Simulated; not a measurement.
# V_C (site 1) (−2) in a 108-atom cell of SiC (P6_3mc), part 2 of 2

Aim: the structure, spin and electronic states of V_C (site 1) in SiC (P6_3mc) with charge −2. The model is a cell of 108 host atoms with 1 C taken out.

Plane-wave PAW DFT, r2SCAN; relaxation and single points of a defect supercell at fixed charge in a uniform background.

So far: Set-up; Relaxation, r2SCAN.

### 2. Relaxation, r2SCAN (continued)

Level of this step: plane-wave PAW DFT, r2SCAN; relaxation of all atoms of a defect supercell at fixed charge in a uniform background; PAW set soft_1.

Step by step:

| step | energy less that of the first step (eV) | largest force component (eV/Å) |
| --- | --- | --- |
| 1 | 0.0000 | 1.6752 |
| 2 | -2.3335 | 1.1328 |
| 3 | -3.3069 | 0.6455 |
| 4 | -3.5434 | 0.5826 |
| 5 | -3.6047 | 0.3587 |
| 6 | -3.6703 | 0.2188 |
| 7 | -3.6888 | 0.1259 |
| 8 | -3.6985 | 0.1312 |
| 9 | -3.7029 | 0.0739 |
| 10 | -3.7107 | 0.1519 |
| 11 | -3.7570 | 0.9868 |
| 12 | -3.8527 | 0.8830 |
| 13 | -4.0298 | 0.6303 |
| 14 | -4.0095 | 1.0616 |
| 15 | -4.1524 | 0.3121 |
| 16 | -4.1781 | 0.3844 |
| 17 | -4.1874 | 0.1766 |
| 18 | -4.1934 | 0.0315 |
| 19 | -4.1940 | 0.0088 |

Relaxation step 14 was tried and not accepted.

The atoms that moved most (Å, from the sites as typed, ahead of the random displacement, the mean shift of all atoms taken out):

| atom | dx | dy | dz | length |
| --- | --- | --- | --- | --- |
| Si88 | -0.682 | 0.394 | 0.284 | 0.838 |
| Si51 | 0.151 | -0.089 | 0.006 | 0.175 |
| Si100 | 0.116 | -0.027 | -0.075 | 0.141 |
| Si53 | 0.083 | -0.085 | -0.073 | 0.140 |
| C91 | -0.096 | 0.057 | -0.038 | 0.118 |
| C45 | 0.028 | -0.070 | 0.067 | 0.101 |
| C103 | -0.023 | 0.060 | -0.075 | 0.099 |
| C92 | 0.072 | 0.009 | 0.066 | 0.098 |

The largest force component ends at 0.0088 eV/Å, within the tolerance of 0.02 eV/Å. The energy fell by 4.19 eV, counted from the randomly displaced start.

The atoms nearest to the centre after the run:

| atom | distance (Å) |
| --- | --- |
| Si88 | 1.101 |
| Si53 | 1.944 |
| Si100 | 1.949 |
| Si51 | 1.961 |
| C57 | 3.108 |
| C23 | 3.129 |
| C70 | 3.131 |
| C91 | 3.145 |
| C47 | 3.157 |
| C94 | 3.159 |

Among the atoms that came to bonding distance: Si51–Si88 2.47 Å (from 3.18); Si53–Si88 2.48 Å (from 3.17); Si100–Si88 2.48 Å (from 3.17).

### 3. Single point on the relaxed structure

The relaxed structure is kept and the sampling changed to a 2×2×2 shifted mesh. This run also reports how far each state near the gap is spread.

The sampling is now a 2×2×2 shifted mesh.

Input file qm2.point/input.yaml:

```yaml
crystal:
  checkpoint: "../qm2.relax.run"
  host: checkpoint
total_charge: -2
basis:
  ecutwfc: 500
  xc_grid: 2
hamiltonian:
  xc: r2scan
  pseudopotentials: { kind: paw, paw: { folder: soft_1 } }
kpoints:
  mp_grid: { grid: [2, 2, 2], shift: [0.5, 0.5, 0.5] }
scf:
  occupations: { method: fermi_dirac, width: 0.01 }
  max_iter: 80
output:
  forces: true
  eigenvalues: true
  charged_corrections:
    epsilon: [7.09, 7.09, 7.35]
    static_epsilon: [10.43, 10.43, 10.95]
    defect_position: [0.555556, 0.444444, 0.541528]
  eigenstates: { localisation: true }
  populations: true
  band_densities: [{ bands: [v1, v1] }, { bands: [c1, c1] }]
  write_density: true
  write_potential: true
  volumetric_format: npy
checkpoint:
  read: "../qm2.relax.run"
  write: "../qm2.point.run"
  compress: false
  write_wavefunctions: false
  write_every: 100000
```

Command:

```sh
$ dft run input.yaml --threads 4 --pin off --max-ram 15073MiB --backend cpu --events-out ev --progress --plain --runs-dir out
```

Numbers of over 12 decimals in the logs are rounded to 6 here.

Log:

```text
[...]
crystal.checkpoint: the structure is that of <dir>, a `relax` run, at its step 19: its result, under r2scan at a charge of -2 e; 107 atoms read, 0 with a starting moment; crystal.structure_sha256 for this input is
[...]
Crystal: 107 atoms, lattice volume = 1219.587 Å³
Basis set: ecut = 500 eV, 30975 PW (Γ), exchange–correlation on 144×144×240 points (8 copies of the dense FFT grid, shifted against one another)
Bands: 322, of which v1, the nominal top of the filled ones, is band 215 counted from 1 (214 counted from 0)
Symmetry: 1 space group operations
[...]
k-points: 4 of 8 (time reversal used)
[...]
SCF iter   7: F=-47848.907465 eV  HF=-47848.907465 eV  |F-HF|=1.35e-8  |Δ(HF+E_count)|=   8.16e-8  Δρ=1.27e-6  dr2=2.57e-8  dr2_τ=2.67e-9  ethr=2.33e-11  ⟨swp⟩=14.8  Hψ=8676  notcnv=0
SCF 1 converged in 7 iterations: F = -47848.907465 eV  dr2 = 2.57e-8
[...]
SCF converged after 7 iterations
Free energy (F): -47848.907465 eV
[...]
Internal energy: -47848.907465 eV  (E = F + TS)
E sigma→0 (E₀):  -47848.907465 eV
Fermi energy:    10.308756 eV
[...]
--- Forces (eV/Å), atoms counted from 1 ---
  atom   1  Si     0.02869255    -0.01964662     0.02175030
  atom   2  Si    -0.05492898     0.02431832     0.02398813
  [... 20 atoms left out ...]
  atom  23  C     -0.02020287    -0.00262685    -0.00162454
  [... 23 atoms left out ...]
  atom  47  C     -0.00131551    -0.06385477     0.04298803
  [... 3 atoms left out ...]
  atom  51  Si     0.11014300    -0.06091555     0.04114055
  [... 1 atom left out ...]
  atom  53  Si    -0.03710763    -0.13865427    -0.02342565
  [... 3 atoms left out ...]
  atom  57  C     -0.02186752     0.01698522    -0.06797260
  [... 12 atoms left out ...]
  atom  70  C     -0.00706695     0.01959872    -0.00806088
  [... 17 atoms left out ...]
  atom  88  Si    -0.00707006     0.00561778    -0.04435965
  [... 2 atoms left out ...]
  atom  91  C     -0.00138287    -0.00689649    -0.02351737
  [... 2 atoms left out ...]
  atom  94  C      0.05693282     0.02739219     0.04521805
  [... 5 atoms left out ...]
  atom 100  Si     0.09746715     0.09629645    -0.00818911
  [... 7 atoms left out ...]
  max |Σ_I F_I| component: 6.90e-2 eV/Å
[...]
F Makov-Payne    = n/a  (the rows are of the electrons' constant alone; dft place-levels tells what screens the charge)
[...]
--- Band table (eV) ---
[...]
[... further k-points left out ...]
--- Löwdin populations: 107 sites ---
  site symbol       q [e]
     0     Si      3.0043
     1     Si      3.0002
  [... 20 atoms left out ...]
    22      C      4.8929
  [... 23 atoms left out ...]
    46      C      4.9323
  [... 3 atoms left out ...]
    50     Si      3.3774
  [... 1 atom left out ...]
    52     Si      3.3831
  [... 3 atoms left out ...]
    56      C      4.8954
  [... 12 atoms left out ...]
    69      C      4.8929
  [... 17 atoms left out ...]
    87     Si      3.6501
  [... 2 atoms left out ...]
    90      C      4.9358
  [... 2 atoms left out ...]
    93      C      4.9323
  [... 5 atoms left out ...]
    99     Si      3.3830
  [... 7 atoms left out ...]
  spilling = 0.010056 (of n_electrons = 430.000000)
--- Band densities, each state counted as filled ---
  window                                       electrons  max residual (eV)  cut levels
  bands: [v1, v1]                               2.000000             2.6e-9           0
  bands: [c1, c1]                               2.000000             1.9e-4           0
```

Run time: 3 min. Hardware: 4 threads of Arm Neoverse V2, shared host; peak memory 8.6 GiB.

In the SCF lines HF is the Harris–Foulkes energy and dr2 the Hartree energy of the density residual, in eV; the loop may stop once dr2 is under the threshold and the program's other checks hold. Hψ counts applications of the Hamiltonian.

Under r2SCAN at a 2×2×2 shifted mesh the largest force component on this structure is 0.14 eV/Å, so it isn't at rest in these settings.

From eigenstates.tsv, first k-point; energies on the run's zero. The participation number counts the atoms that a state is spread over, of 107; bands count from 0.

| spin | band | energy (eV) | occupation | participation | largest share on | share |
| --- | --- | --- | --- | --- | --- | --- |
| both | 209 | 7.684 | 2.00 | 66.5 | C47 | 0.04 |
| both | 210 | 7.831 | 2.00 | 64.7 | C35 | 0.04 |
| both | 211 | 7.887 | 2.00 | 52.4 | C91 | 0.06 |
| both | 212 | 7.960 | 2.00 | 53.7 | C91 | 0.06 |
| both | 213 | 9.311 | 2.00 | 11.8 | Si53 | 0.15 |
| both | 214 | 9.488 | 2.00 | 13.3 | Si51 | 0.17 |
| both | 215 | 10.921 | 0.00 | 84.3 | Si88 | 0.03 |
| both | 216 | 10.985 | 0.00 | 70.8 | Si99 | 0.02 |
| both | 217 | 11.131 | 0.00 | 52.0 | Si88 | 0.07 |
| both | 218 | 11.366 | 0.00 | 71.6 | Si98 | 0.03 |
| both | 219 | 11.485 | 0.00 | 54.0 | Si88 | 0.06 |

Under r2SCAN at the first k-point of a 2×2×2 shifted mesh, the highest filled state is spread over 13 of 107 atoms, and the lowest empty one, 1.43 eV above it, is spread over 84 of 107 atoms.

Löwdin populations of the atoms near the centre, and their excess over far atoms of the same element, which can also hold differences between inequivalent host sites (the log counts sites from 0):

| atom | distance from the centre (Å) | electrons | excess |
| --- | --- | --- | --- |
| Si88 | 1.10 | 3.650 | 0.637 |
| Si53 | 1.94 | 3.383 | 0.370 |
| Si100 | 1.95 | 3.383 | 0.370 |
| Si51 | 1.96 | 3.377 | 0.364 |
| C57 | 3.11 | 4.895 | -0.037 |
| C23 | 3.13 | 4.893 | -0.040 |
| C70 | 3.13 | 4.893 | -0.040 |
| C91 | 3.15 | 4.936 | 0.003 |

Smooth density of the highest filled band in the ac plane at fractional y = 0.444, through the centre, with atoms of Si and C within 0.45 Å of it.

Ten steps, logarithmic in the rise over the least value, from '0' (0.00 × 1e-2 Å⁻³) to '9' (8.04 × 1e-2 Å⁻³), each cell a mean:
```
000000000000000000000000000
000000000000000000000000000
000000000000000000000000000
000000000000000000000000000
000000000100001110001100000
000000000100023333200110000
221000000011234555432000012
121000001111123443222210011
100000000002468898641121133
432111121123468999853354355
643344453245554678743699787
544444343367877678754699745
222211011246777777642244311
000000001112344433444321100
000000000123210013454321100
000100011012331111233220000
000110011100222113444430110
000012210000123310121113432
000002321000013431000024431
110112100000124310000002332
110010000000122100000001222
000000000000000000000000000
000000000000000000000000000
000000000000000000000000000
```
Columns run along a (9.5 Å), rows up along c (15.6 Å). Atoms in or near the plane, at fractional coordinates: Si at (0.22, 0.33), Si at (0.23, 0.66), C at (0.22, 0.21), C at (0.23, 0.54), Si at (0.55, 0.33), Si at (0.57, 0.67), C at (0.55, 0.21), Si at (0.88, 0.34), Si at (0.89, 0.67), C at (0.89, 0.21), C at (0.89, 0.55).

Smooth density of the lowest empty band in the ac plane at fractional y = 0.444, through the centre, with atoms of Si and C within 0.45 Å of it.

Values in units of 1e-3 Å⁻³, 13 rows by 16 columns, each cell a mean:
```
1.8 1.4 4.2 5.4 5.5 3.3 0.9 2.7 3.7 3.8 3.1 1.0 2.9 5.2 5.5 4.7
0.5 0.6 0.6 0.6 0.5 0.3 0.4 0.5 0.5 0.4 0.4 0.5 0.6 0.7 0.6 0.5
0.6 0.7 0.8 0.9 1.1 0.8 0.5 1.0 0.9 0.6 0.4 0.6 1.1 1.4 1.3 0.9
0.3 0.2 0.3 1.1 1.3 0.5 0.5 1.2 1.4 0.8 0.3 0.2 0.2 0.7 1.3 0.7
1.0 0.9 0.7 0.3 0.7 0.9 1.0 1.9 2.7 1.1 0.4 0.4 0.4 0.4 0.3 0.9
1.9 1.7 1.7 2.1 1.7 0.6 2.5 3.5 2.2 0.7 2.3 2.7 0.4 3.2 2.6 2.0
3.0 2.7 1.1 2.7 2.0 0.6 3.5 3.2 0.7 1.9 5.8 5.5 1.0 2.0 2.3 1.5
0.9 1.2 1.5 1.9 1.4 0.8 0.7 1.0 1.3 1.4 1.2 0.9 1.3 2.0 1.8 0.9
1.0 1.4 2.0 1.2 1.0 0.7 0.8 1.6 1.4 1.0 0.9 0.8 1.2 1.5 1.0 1.0
1.6 2.1 2.0 1.4 1.7 1.0 1.1 1.4 1.6 0.9 1.5 1.9 1.8 1.8 1.8 1.4
3.0 2.2 1.5 4.7 5.7 2.9 3.2 1.9 3.3 5.4 3.3 2.4 1.3 3.3 4.8 3.2
4.6 3.6 0.7 0.3 1.6 4.4 5.5 2.1 0.3 1.1 2.4 3.2 1.8 0.3 0.5 2.2
2.0 1.9 3.0 3.5 4.0 3.0 1.2 2.5 2.6 2.8 2.8 1.2 2.2 3.4 3.6 3.5
```
Columns run along a (9.5 Å), rows up along c (15.6 Å). Atoms in or near the plane, at fractional coordinates: Si at (0.22, 0.33), Si at (0.23, 0.66), C at (0.22, 0.21), C at (0.23, 0.54), Si at (0.55, 0.33), Si at (0.57, 0.67), C at (0.55, 0.21), Si at (0.88, 0.34), Si at (0.89, 0.67), C at (0.89, 0.21), C at (0.89, 0.55).

Electrostatic potential energy in the ac plane at fractional y = 0.444, through the centre, with atoms of Si and C within 0.45 Å of it. With pseudopotentials it is smooth inside the atoms' cores, unlike the true potential.

Ten even steps from '_' (-27 eV) to '@' (12 eV), each cell a mean:
```
%%####%%@@@@@@@@%%%%####%%@@@@@@@@%%%%####%%@@@@@@@@%%
@@@@@@@@@@@@@@@@@@@@@@@@@@@@@@@@@@@@@@@@@@@@@@@@@@@@@@
@@%%%%@@@@@@@@@@@@@@%%%%@@@@@@@@@@@@@@%%%%@@@@@@@@@@@@
##****%%@@@@@@@@@@##****%%@@@@@@@@@@##****%%@@@@@@@@@@
%%####%%@@@@@@@@%%%%####%%@@@@@@@@@@%%####%%@@@@@@@@@@
@@@@@@@@@@@@@@@@@@@@@@@@@@@@@@@@@@@@@@@@@@@@@@@@@@@@@@
@@@@@@@@%%++++**%%@@@@@@@@%%**==++##@@@@@@@@##++==**%%
%%@@@@##::..--..--%%@@@@%%==..--::::##@@@@##::..--..--
%%@@@@%%--..::..==%%@@@@%%++..::..--%%@@@@%%--..::..++
@@@@@@@@%%**++##%%@@@@@@@@@@%%##%%%%@@@@@@@@%%**++##%%
@@%%@@@@**____..##@@@@@@@@@@@@%%**====##@@@@++____..##
##**##%%##::..--##%%%%%%%%@@@@##::____==%%@@##--::==##
######%%@@@@@@@@@@%%%%%%%%@@@@@@##++**##@@@@@@@@@@@@@@
@@@@@@@@@@@@@@@@@@@@@@@@@@@@@@@@@@@@@@@@@@@@@@@@@@@@@@
@@@@@@%%##++==**%%@@@@@@@@##++++##%%@@@@@@%%**====**%%
%%@@%%**..::--..++%%@@%%##..::--..++%%@@%%**..----__++
@@@@@@##::......**%%@@@@##::..::..++@@@@@@##::....::**
@@@@@@@@%%****##@@@@@@@@@@%%****##@@@@@@@@@@%%****##@@
@@@@@@%%++____::%%@@@@@@%%++____::%%@@@@@@%%++____::%%
##**##%%**::..==%%######%%++....--%%##**##%%**::..==%%
%%####%%@@@@@@@@@@%%####%%@@@@@@@@@@%%####%%@@@@@@@@@@
@@@@@@@@@@@@@@@@@@@@@@@@@@@@@@@@@@@@@@@@@@@@@@@@@@@@@@
%%%%%%@@@@@@@@@@@@%%%%%%@@@@@@@@@@@@%%%%%%@@@@@@@@@@@@
##**##%%@@@@@@@@%%##**##%%@@@@@@@@%%##**##%%@@@@@@@@%%
```
Columns run along a (9.5 Å; values clipped at the 3rd and 97th percentile), rows up along c (15.6 Å). Atoms in or near the plane, at fractional coordinates: Si at (0.22, 0.33), Si at (0.23, 0.66), C at (0.22, 0.21), C at (0.23, 0.54), Si at (0.55, 0.33), Si at (0.57, 0.67), C at (0.55, 0.21), Si at (0.88, 0.34), Si at (0.89, 0.67), C at (0.89, 0.21), C at (0.89, 0.55).

From the caveats of place-levels on the r2SCAN run of this state at a 2×2×2 shifted mesh, each cut to its opening words:

- charge −2: it parts from the run at its places by a charge that spreads by about 1.6 Å along one vector (1.4 Å or more is wide), by its potential at epsilon [7.09, 7.09, [...]
- charge −2: its sublattices stand up to 0.0374 Å off the host's, which by the two runs' forces adds about +0.01 eV to its energy against the host's, and moves the band [...]

### 4. Outcome

| Quantity | Value |
| --- | --- |
| charge | −2 |
| total moment | none, the run has no spin polarisation |
| energy gained in the first finished relaxation of this state as set up | 4.19 eV, from the randomly displaced start |
| largest displacement from the ideal sites | 0.84 Å |
| atoms nearest to the centre | Si 1.10, Si 1.94, Si 1.95, Si 1.96, C 3.11, C 3.13, C 3.13, C 3.15, C 3.16, C 3.16 Å |
| highest filled state at the first k-point | spread over 13 of 107 atoms |
| lowest empty state at the first k-point | 1.43 eV above it, spread over 84 of 107 atoms |

In words: At charge −2 the cell relaxes by 4.19 eV from its start (a figure that depends in part on that start) in its first finished relaxation; after the last one (r2SCAN) atoms stand up to 0.84 Å from the ideal sites; at the first k-point the highest filled state is spread over 13 of 107 atoms and the lowest empty one lies 1.43 eV above it. place-levels (r2SCAN) holds charge −2 at 0 μB, and puts (−1/−2) at 2.32 eV above the valence top, with a gap of 2.36 eV. The energy fell by 4.194 eV from the randomly displaced start; against the sites as typed, Si88 ends farthest off, by 0.84 Å, once the mean shift is taken out. Against a neutral run at the same places, place-levels reads the difference in charge as wide (1.58 Å where it is widest against the cell, wide from 1.43 Å); the carrier so read can be that of either run. What this leaves open: r2SCAN makes the gap too small and tends to spread out bound carriers; force components of up to 0.14 eV/Å remain in a run at the final settings.

[Logs are printed without paths, hosts, clocks, repeated set-up lines and the standing remarks that a program may print on its own settings, such as how far it seeks lower states.]

[Hosts, paths, dates, database ids (printed as entryN), source tags and the programs' standing remarks are cut or masked in the printed files.]

[A defect's name tells the site on which it was built; relaxed atoms can leave that site.]

[For some hosts the program warned that the k-mesh of the response run may be too coarse for force constants and the static dielectric constant; such warnings are not shown here.]
